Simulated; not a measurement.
# ZnSe (Stilleite, F-43m) under uniaxial strain along [110], part 2 of 2

Aim: how do the optical modes of ZnSe (Stilleite, F-43m) shift and split under this strain?

DFT PBE, scalar-relativistic, plane waves, PAW; PAW set soft_1.

So far, mean static dielectric tensor (ions relaxed, fixed cell): step 4 (zone-centre response at rest) 10.8.

## Step 7: A member of the series: uniaxial strain of -4 % along [110]

The cell takes a uniaxial strain of -4 % along [110]. The strained length and the angles are held, while the rest of the cell and the atoms relax.

The input, input.yaml:

```yaml
crystal:
  lattice:
    - [-0.0574622891, 2.809124203, 2.9145745812]
    - [2.809124203, -0.0574622891, 2.9145745812]
    - [2.751661914, 2.751661914, 0.0]
  atoms:
    - { symbol: Zn, position: [0.0025242154, 0.0025242154, -0.0025242154] }
    - { symbol: Se, position: [0.7474757846, 0.7474757846, 0.7525242154] }
  conventional_axes: [[0, 0, 1], [1, -1, 0], [1, 1, -1]]
kpoints:
  mp_grid: { grid: [12, 12, 12] }
hamiltonian:
  xc: pbe
  pseudopotentials: { kind: paw, paw: { folder: soft_1 } }
scf:
  occupations: { method: gaussian, width: 0.02 }
output:
  forces: true
  stress: true
  eigenvalues: true
relax:
  adjacent_minimum: "off"
  f_tol: 0.001
  max_steps: 60
  cell: { stress_tol: 0.01, fix: [a, angles] }
```

On the command line:

```sh
$ dft run input.yaml --threads 4 --pin off --max-ram 10240MiB --backend cpu --events-out ev --progress --plain --runs-dir out
```

Run time: 26 s. Hardware: 4 threads of Arm Neoverse V2, shared host; peak memory 0.58 GiB; 100 s of CPU time.

Step by step:

| step | energy less that of the first step (eV) | largest force component (eV/Å) | pressure (GPa) | volume (Å³) |
| --- | --- | --- | --- | --- |
| 1 | 0.0000 | 0.0612 | 1.44 | 45.98 |
| 2 | -0.0005 | 0.0318 | 1.17 | 46.17 |
| 3 | -0.0006 | 0.0010 | 1.07 | 46.23 |
| 4 | -0.0006 | 0.0001 | 1.07 | 46.23 |
| 5* | -0.0007 | 0.0001 | 1.07 | 46.23 |

Relaxation steps marked * repeat the geometry before them on a plane-wave basis chosen anew for their cell, so energy and pressure can jump there.

The run keeps the 4 symmetry operations that it works with, so distortions that break them were not tested.

| conventional cell, symmetrised | before | after | change |
| --- | --- | --- | --- |
| a (Å) | 3.891 | 3.891 | +0.0 % |
| b (Å) | 4.054 | 4.054 | +0.0 % |
| c (Å) | 5.829 | 5.860 | +0.5 % |
| volume (Å³/atom) | 22.99 | 23.12 | +0.5 % |

The relaxed structure:

```xyz
2
Lattice="-0.0576 2.8093 2.9302 2.8093 -0.0576 2.9302 2.7517 2.7517 0.0000" Properties=species:S:1:pos:R:3 pbc="T T T"
Zn    0.0000    0.0000    0.0200
Se    4.1275    4.1275    4.3752
```

This step gave:

```yaml
pressure: 1.066 GPa
gap_on_the_k_mesh: 1.010 eV
volume_per_atom: 23.12 Å³
```

The largest force component left is 0.082 meV/Å.

## Step 8: Zone-centre modes of the member: uniaxial strain of -4 % along [110]

The zone-centre modes follow for uniaxial strain of -4 % along [110].

input.yaml, the sections that differ from step 7:

```yaml
crystal:
  lattice:
    - [-0.0576158208, 2.8092777347, 2.9301834611]
    - [2.8092777347, -0.0576158208, 2.9301834611]
    - [2.751661914, 2.751661914, 0.0]
  atoms:
    - { symbol: Zn, position: [0.0034174458, 0.0034174458, -0.0034174458] }
    - { symbol: Se, position: [0.7465825542, 0.7465825542, 0.7534174458] }
scf:
  occupations: { method: fixed }
output:
  eigenvalues: true
phonons:
  method: dfpt
# kpoints, hamiltonian: as in step 7
# relax: removed
```

Elapsed: 44 s, on 4 threads; peak memory 1.4 GiB.

Numbers from this step:

| Quantity | Value |
| --- | --- |
| sum-rule residual before enforcement | 1.27e-4 eV/Å² |
| highest optical mode at the zone centre (no LO-TO term) | 202.5 cm⁻¹ |
| lowest optical zone-centre mode | 196.3 cm⁻¹ |

Without the LO-TO term. Patterns of degenerate modes are one choice out of their space. The modes at Γ (shares of kinetic energy by element, %):

| mode | frequency (cm⁻¹) | symmetry | Zn % | Se % |
| --- | --- | --- | --- | --- |
| 1 | 0.0 | acoustic | 45 | 55 |
| 2 | 0.0 | acoustic | 45 | 55 |
| 3 | 0.0 | acoustic | 45 | 55 |
| 4 | 196.3 | B2 | 55 | 45 |
| 5 | 201.5 | B1 | 55 | 45 |
| 6 | 202.5 | A1 | 55 | 45 |

Without the LO-TO term the lowest optical mode is real, 196 cm⁻¹, and the highest lies at 202.5 cm⁻¹.

## Step 9: All members side by side

The members are set side by side, also those not shown above.

Stress is positive in compression; energies are extrapolated to zero smearing, and E0 is that at rest; the edges not held and the atoms are relaxed in each cell. State of the crystal along the series:

| strain (%) | stress along the axis (GPa) | free strain along [-110] (%) | free strain along [001] (%) | E - E0 (meV/atom) | gap on mesh (eV) |
| --- | --- | --- | --- | --- | --- |
| -4 | 3.197 | 0.0202 | 2.228 | 9.318 | 1.01 |
| -3 | 2.354 | 0.009489 | 1.684 | 5.16 | 1.055 |
| -2 | 1.542 | 0.00291 | 1.131 | 2.259 | 1.093 |
| -1 | 0.7578 | 9.21e-4 | 0.5733 | 0.5569 | 1.124 |
| 0 | 0.007081 | 0 | 0 | 0 | 1.15 |
| 1 | -0.7225 | 0.01031 | -0.5649 | 0.5287 | 1.108 |
| 2 | -1.418 | 0.02039 | -1.143 | 2.093 | 1.068 |
| 3 | -2.084 | 0.03497 | -1.728 | 4.634 | 1.03 |
| 4 | -2.719 | 0.05404 | -2.319 | 8.095 | 0.995 |

Without the LO-TO term; optical modes are counted from below at rest and tracked from member to member by their patterns, and modes that stay within 0.3 cm⁻¹ of each other stand once; labels, where given, are those at rest; the edges not held and the atoms are relaxed in each cell. Optical modes along the series:

| strain (%) | optical mode 1 T2, moving along [110] (cm⁻¹) | optical mode 2 T2, moving along [001] (cm⁻¹) | optical mode 3 T2, moving along [-110] (cm⁻¹) |
| --- | --- | --- | --- |
| -4 | 201.5 | 202.5 | 196.3 |
| -3 | 200.3 | 200.4 | 195.7 |
| -2 | 198.8 | 198.4 | 195.2 |
| -1 | 196.9 | 196.5 | 194.8 |
| 0 | 194.6 | 194.6 | 194.6 |
| 1 | 191.9 | 192.8 | 194.5 |
| 2 | 188.9 | 191.1 | 194.6 |
| 3 | 185.5 | 189.4 | 194.8 |
| 4 | 181.7 | 187.9 | 195.1 |

Value and slope at zero strain of a cubic (a lower polynomial where under five rows exist) through the rows within 2 % of rest. Slopes at rest:

| mode | frequency (cm⁻¹) | shift per percent of strain (cm⁻¹) | shift per GPa of compressive stress (cm⁻¹) |
| --- | --- | --- | --- |
| optical mode 1 T2, moving along [110] | 194.6 | -2.48 | 3.35 |
| optical mode 2 T2, moving along [001] | 194.6 | -1.84 | 2.49 |
| optical mode 3 T2, moving along [-110] | 194.6 | -0.15 | 0.2 |

## Step 10: Results

- members: 9
- highest optical mode at the zone centre (no LO-TO term), at rest: 194.6 cm⁻¹
- Young’s modulus along [110]: 74.0 GPa
- optical mode 1 T2, moving along [110], shift per percent: -2.48 cm⁻¹
- optical mode 2 T2, moving along [001], shift per percent: -1.84 cm⁻¹
- optical mode 3 T2, moving along [-110], shift per percent: -0.15 cm⁻¹

What this shows: The stress changes by 0.74 GPa for each percent, a Young’s modulus of 74 GPa along [110]. For each percent the free edges respond with 0.00 % along [-110] and -0.57 % along [001]. The strain lowers the symmetry: the level at 194.6 cm⁻¹ splits, into 201.5, 202.5 and 196.3 cm⁻¹ at -4 %. Within 2 % of rest optical mode 3 T2, moving along [-110] bends away from a straight line, so a single slope holds only near rest. The fastest shift in the table of slopes is -2.5 cm⁻¹ for each percent (optical mode 1 T2, moving along [110]), or 3.4 cm⁻¹ for each GPa of compressive stress. For small strain, the measured shift of a line that Raman or infrared light can see, divided by its slope, estimates the stress, if the state of stress is of this kind. For infrared-active modes these slopes hold for the transverse lines; longitudinal ones carry the field and shift otherwise. With the field response the log warns that the k mesh is coarse for the force constants too, so the frequencies are to be taken as unconverged. These are harmonic frequencies at zero temperature: anharmonic shifts, linewidths and thermal expansion are left out. Only the zone centre was solved, so an instability at another wavevector cannot show here.

[Logs are printed without paths, hosts, clocks, repeated set-up lines and the standing remarks that a program may print on its own settings, such as how far it seeks lower states.]

[Hosts, paths, dates, database ids (printed as entryN), source tags and the programs' standing remarks are cut or masked in the printed files.]
